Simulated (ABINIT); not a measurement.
# W (Tungsten): phonons and their coupling to the electrons

Aim: phonons of metallic W (Tungsten) and how strongly they couple to the electrons.

Program: ABINIT 10.8.3. Level of theory: DFT LDA, scalar-relativistic, plane waves, PseudoDojo norm-conserving pseudopotentials. Results are calculated unless marked as measured.

**1. Starting point**

Symmetry: Im-3m, No. 229, cubic system. The conventional cell has a = 3.165 Å, b = 3.165 Å, c = 3.165 Å, α = 90.00°, β = 90.00°, γ = 90.00°. W has 8 W at 2.74 Å nearest.

**2. A first look**

A first run with smearing and empty bands tells whether the crystal has a gap, which decides between fixed occupations and smearing later on.

File probe.abi:

```
# ground state
tolvrs 1.0d-08
prtden 1
prtwf 1

# basis, mesh and filling
ecut 29.0
ngkpt 8 8 8
nshiftk 1
shiftk 0.0 0.0 0.0
istwfk *1
occopt 7
tsmear 0.005
nband 13
nstep 100
diemac 9.0
prtebands 0
prtgsr 0

# cell and atoms
acell 3*1.0 Angstrom
rprim 
    -1.582345 1.582345 1.582345
    1.582345 -1.582345 1.582345
    1.582345 1.582345 -1.582345
ntypat 1
znucl 74
natom 1
typat 1
xred 
    0.0 0.0 0.0
pp_dirpath "./pseudo"
pseudos "W.upf"
```

The run is started by

```
> OMP_NUM_THREADS=1 mpirun -n 4 abinit probe.abi > probe.log
```

Numbers of over 12 decimals in the logs are rounded to 6 here.

probe.abo, the main output file:

```text
[banners, grids, parts of the stress and lines that vanish by symmetry left out]
- input  file    -> probe.abi
- output file    -> probe.abo
- root for input  files -> probei
[...]
Symmetries : space group Im -3 m (#229); Bravais cI (body-center cubic)
[...]
mpw =         814          nfft =       19683          nkpt =          29
[...]
== DATASET  1 ==================================================================
[...]
cutoff_energies: {ecut:  29.0, pawecutdg:  -1.0, }
[...]
ETOT  1  -75.900647421073    -7.590E+01 1.354E-01 2.166E+01
 ETOT  2  -75.923250098940    -2.260E-02 1.146E-02 2.821E+00
 ETOT  3  -75.923985514938    -7.354E-04 1.246E-03 8.322E-04
 ETOT  4  -75.923985880454    -3.655E-07 8.731E-04 5.051E-06
 ETOT  5  -75.923985881700    -1.246E-09 1.128E-04 1.442E-09
 At SCF step    5       vres2   =  1.44E-09 < tolvrs=  1.00E-08 =>converged.
[...]
sigma(1 1)=  3.38009897E-04  sigma(3 2)=  0.00000000E+00
  sigma(2 2)=  3.38009897E-04  sigma(3 1)=  0.00000000E+00
  sigma(3 3)=  3.38009897E-04  sigma(2 1)=  0.00000000E+00
[...]
convergence: {deltae: -1.246E-09, res2:  1.442E-09, residm:  1.128E-04, diffor: null, }
etotal    :  -7.59239859E+01
[...]
sigma(1 1)=  3.38009897E-04  sigma(3 2)=  0.00000000E+00
  sigma(2 2)=  3.38009897E-04  sigma(3 1)=  0.00000000E+00
  sigma(3 3)=  3.38009897E-04  sigma(2 1)=  0.00000000E+00
[...]
- sigma(1 1)=  9.94459451E+00  sigma(3 2)=  0.00000000E+00
- sigma(2 2)=  9.94459451E+00  sigma(3 1)=  0.00000000E+00
- sigma(3 3)=  9.94459451E+00  sigma(2 1)=  0.00000000E+00
[...]
fcart     -0.0000000000E+00 -0.0000000000E+00 -0.0000000000E+00
           strten      3.3800989704E-04  3.3800989704E-04  3.3800989704E-04
================================================================================

[key lines of the parts left out:]
pressure_GPa:  -9.9446E+00
```

Run time: 3.8 s. Hardware: 4 MPI ranks of Intel Xeon Platinum 8375C at 2.90GHz (Ice Lake), shared host; 14 s of CPU time.

Read from the output:

```yaml
volume_per_atom: 15.85 Å³
pressure: -9.945 GPa
gap_on_the_k_mesh: 0 eV
```

No gap opens on this mesh, so smearing is kept; the printed pressure holds the stress of the finite basis too.

**3. Relaxation**

The harmonic expansion needs vanishing forces, and a free crystal bears no stress, so cell and atoms are brought to rest. Stress is more sensitive to the basis than forces are: the last 3 Ha under the cutoff are smoothed with ecutsm, and the cutoff is raised above that of the later runs.

File relax.abi:

```
# relaxation
ionmov 2
optcell 2
dilatmx 1.08
ntime 40
tolmxf 1.0d-05
tolvrs 1.0d-14
prtwf 0
prtden 0
chksymtnons 0

# basis, mesh and filling
ecut 36.0
ecutsm 3.0
ngkpt 12 12 12
nshiftk 1
shiftk 0.0 0.0 0.0
istwfk *1
occopt 7
tsmear 0.01
nband 13
nstep 100
diemac 1000000.0
prtebands 0
prtgsr 0

# cell and atoms
acell 3*1.0 Angstrom
rprim 
    -1.582345 1.582345 1.582345
    1.582345 -1.582345 1.582345
    1.582345 1.582345 -1.582345
ntypat 1
znucl 74
natom 1
typat 1
xred 
    0.0 0.0 0.0
pp_dirpath "./pseudo"
pseudos "W.upf"
```

The run is started by

```
> OMP_NUM_THREADS=1 mpirun -n 4 abinit relax.abi > relax.log
```

relax.abo, the main output file:

```text
[banners, grids, parts of the stress and lines that vanish by symmetry left out]
- input  file    -> relax.abi
- output file    -> relax.abo
- root for input  files -> relaxi
[...]
Symmetries : space group Im -3 m (#229); Bravais cI (body-center cubic)
[...]
mpw =        1433          nfft =       32768          nkpt =          72
[...]
== DATASET  1 ==================================================================
[...]
cutoff_energies: {ecut:  36.0, pawecutdg:  -1.0, }
[...]
ETOT  1  -75.896915318440    -7.590E+01 5.653E-01 3.740E+01
 ETOT  2  -75.923960376756    -2.705E-02 9.922E-03 4.346E+00
 ETOT  3  -75.924656454297    -6.961E-04 5.383E-03 1.899E-03
 ETOT  4  -75.924656923472    -4.692E-07 3.640E-03 1.092E-05
 ETOT  5  -75.924656925211    -1.739E-09 1.799E-03 6.651E-09
[...]
At SCF step    8       vres2   =  3.62E-16 < tolvrs=  1.00E-14 =>converged.
[...]
sigma(1 1)=  3.31659053E-04  sigma(3 2)=  0.00000000E+00
  sigma(2 2)=  3.31659053E-04  sigma(3 1)=  0.00000000E+00
  sigma(3 3)=  3.31659053E-04  sigma(2 1)=  0.00000000E+00
[...]
convergence: {deltae: -4.263E-14, res2:  3.621E-16, residm:  6.772E-04, diffor: null, }
etotal    :  -7.59246569E+01
[...]
ETOT  1  -75.923035301506    -7.592E+01 2.238E-01 1.439E+01
[...]
At SCF step    8       vres2   =  6.25E-17 < tolvrs=  1.00E-14 =>converged.
[...]
sigma(1 1)=  1.52719232E-05  sigma(3 2)=  0.00000000E+00
  sigma(2 2)=  1.52719232E-05  sigma(3 1)=  0.00000000E+00
  sigma(3 3)=  1.52719232E-05  sigma(2 1)=  0.00000000E+00
[...]
convergence: {deltae: -9.948E-14, res2:  6.246E-17, residm:  2.391E-05, diffor: null, }
etotal    :  -7.59252179E+01
[...]
ETOT  1  -75.925214194561    -7.593E+01 1.917E-02 3.173E-02
[...]
At SCF step    7       vres2   =  2.48E-17 < tolvrs=  1.00E-14 =>converged.
[...]
sigma(1 1)= -5.80072331E-07  sigma(3 2)=  0.00000000E+00
  sigma(2 2)= -5.80072331E-07  sigma(3 1)=  0.00000000E+00
  sigma(3 3)= -5.80072331E-07  sigma(2 1)=  0.00000000E+00
[...]
convergence: {deltae: -1.009E-12, res2:  2.479E-17, residm:  2.533E-07, diffor: null, }
etotal    :  -7.59252190E+01
[...]
ETOT  1  -75.925219013739    -7.593E+01 1.224E-07 4.238E-05
[...]
ETOT  5  -75.925219020183     2.146E-12 5.411E-08 2.126E-14
 ETOT  6  -75.925219020185    -2.416E-12 1.153E-08 2.218E-17
 At SCF step    6       vres2   =  2.22E-17 < tolvrs=  1.00E-14 =>converged.
[...]
sigma(1 1)=  9.02104337E-10  sigma(3 2)=  0.00000000E+00
  sigma(2 2)=  9.02104334E-10  sigma(3 1)=  0.00000000E+00
  sigma(3 3)=  9.02104336E-10  sigma(2 1)=  0.00000000E+00
[...]
convergence: {deltae: -2.416E-12, res2:  2.218E-17, residm:  1.153E-08, diffor: null, }
etotal    :  -7.59252190E+01
[...]
At Broyd/MD step   4, gradients are converged :
[...]
sigma(1 1)=  9.02104337E-10  sigma(3 2)=  0.00000000E+00
  sigma(2 2)=  9.02104334E-10  sigma(3 1)=  0.00000000E+00
  sigma(3 3)=  9.02104336E-10  sigma(2 1)=  0.00000000E+00
[...]
- sigma(1 1)=  2.65408259E-05  sigma(3 2)=  0.00000000E+00
- sigma(2 2)=  2.65408258E-05  sigma(3 1)=  0.00000000E+00
- sigma(3 3)=  2.65408259E-05  sigma(2 1)=  0.00000000E+00
[...]
fcart     -0.0000000000E+00 -0.0000000000E+00 -0.0000000000E+00
           strten      9.0210433741E-10  9.0210433394E-10  9.0210433568E-10
================================================================================

[key lines of the parts left out:]
pressure_GPa:  -2.6541E-05
Total energy (etotal) [Ha]= -7.59252190201851E+01
```

It took 28 s on 4 MPI ranks.

Step by step:

```csv
step,energy less that of the first step (eV),largest force (eV/Å),volume (Å³)
1,0.0000,0.0000,15.85
2,-0.0153,0.0000,15.38
3,-0.0153,0.0000,15.36
4,-0.0153,0.0000,15.36
```

```csv
"conventional cell, symmetrised",before,after,change
a (Å),3.165,3.132,-1.0 %
b (Å),3.165,3.132,-1.0 %
c (Å),3.165,3.132,-1.0 %
volume (Å³/atom),15.85,15.36,-3.1 %
```

Final coordinates:

```xyz
1
Lattice="-1.5659 1.5659 1.5659 1.5659 -1.5659 1.5659 1.5659 1.5659 -1.5659" Properties=species:S:1:pos:R:3 pbc="T T T"
W     0.0000    0.0000    0.0000
```

Read from the output:

* volume per atom: 15.36 Å³
* pressure: -2.65e-5 GPa

The volume changes by -3.1 % in this run and stands -3.1 % from the first cell.

**4. Ground state**

First-order wavefunctions inherit every error of the ground state, hence the very tight tolvrs. Smearing stays on, as the first look found no gap above 0.3 eV.

File gs.abi:

```
# ground state
tolvrs 1.0d-16
prtden 1
prtwf 1

# basis, mesh and filling
ecut 29.0
ngkpt 12 12 12
nshiftk 1
shiftk 0.0 0.0 0.0
istwfk *1
occopt 7
tsmear 0.01
nband 13
nstep 100
diemac 1000000.0
prtebands 0
prtgsr 0

# cell and atoms
acell 3*1.0 Angstrom
rprim 
    -1.565891494 1.565891494 1.565891494
    1.565891494 -1.565891494 1.565891494
    1.565891494 1.565891494 -1.565891494
ntypat 1
znucl 74
natom 1
typat 1
xred 
    0.0 0.0 0.0
pp_dirpath "./pseudo"
pseudos "W.upf"
```

The run is started by

```
> OMP_NUM_THREADS=1 mpirun -n 4 abinit gs.abi > gs.log
```

gs.abo, the main output file:

```text
[banners, grids, parts of the stress and lines that vanish by symmetry left out]
- input  file    -> gs.abi
- output file    -> gs.abo
- root for input  files -> gsi
[...]
Symmetries : space group Im -3 m (#229); Bravais cI (body-center cubic)
[...]
mpw =         784          nfft =       19683          nkpt =          72
[...]
== DATASET  1 ==================================================================
[...]
cutoff_energies: {ecut:  29.0, pawecutdg:  -1.0, }
[...]
ETOT  1  -75.903341654661    -7.590E+01 1.645E-01 2.096E+01
 ETOT  2  -75.924342721272    -2.100E-02 4.306E-02 2.324E+00
 ETOT  3  -75.924944138907    -6.014E-04 1.090E-02 1.090E-03
 ETOT  4  -75.924944592148    -4.532E-07 2.108E-03 1.744E-06
 ETOT  5  -75.924944592650    -5.013E-10 3.650E-04 5.393E-09
 ETOT  6  -75.924944592653    -2.871E-12 6.069E-04 5.891E-11
 ETOT  7  -75.924944592652     1.108E-12 1.732E-04 1.570E-14
 ETOT  8  -75.924944592651     7.390E-13 3.596E-04 2.790E-17
 At SCF step    8       vres2   =  2.79E-17 < tolvrs=  1.00E-16 =>converged.
[...]
sigma(1 1)=  2.77628853E-05  sigma(3 2)=  0.00000000E+00
  sigma(2 2)=  2.77628853E-05  sigma(3 1)=  0.00000000E+00
  sigma(3 3)=  2.77628853E-05  sigma(2 1)=  0.00000000E+00
[...]
convergence: {deltae:  7.390E-13, res2:  2.790E-17, residm:  3.596E-04, diffor: null, }
etotal    :  -7.59249446E+01
[...]
sigma(1 1)=  2.77628853E-05  sigma(3 2)=  0.00000000E+00
  sigma(2 2)=  2.77628853E-05  sigma(3 1)=  0.00000000E+00
  sigma(3 3)=  2.77628853E-05  sigma(2 1)=  0.00000000E+00
[...]
- sigma(1 1)=  8.16812286E-01  sigma(3 2)=  0.00000000E+00
- sigma(2 2)=  8.16812286E-01  sigma(3 1)=  0.00000000E+00
- sigma(3 3)=  8.16812286E-01  sigma(2 1)=  0.00000000E+00
[...]
fcart     -0.0000000000E+00 -0.0000000000E+00 -0.0000000000E+00
           strten      2.7762885304E-05  2.7762885304E-05  2.7762885304E-05
================================================================================

[key lines of the parts left out:]
pressure_GPa:  -8.1681E-01
```

The job ended after 7.4 s (4 MPI ranks; 29 s of CPU time).

This step gave:

```
pressure : -0.8168 GPa
```

The cell stands at -0.82 GPa: the relaxation ran with a smoothed and higher cutoff, and the difference is a stress of the finite basis.

(Continued in part 2 of 5.)

[Host names and launcher messages were left out of these logs when they were recorded.]

[Logs are printed without paths, hosts, clocks, repeated set-up lines and the standing remarks that a program may print on its own settings, such as how far it seeks lower states.]

[Hosts, paths, dates, database ids (printed as entryN), source tags and the programs' standing remarks are cut or masked in the printed files.]
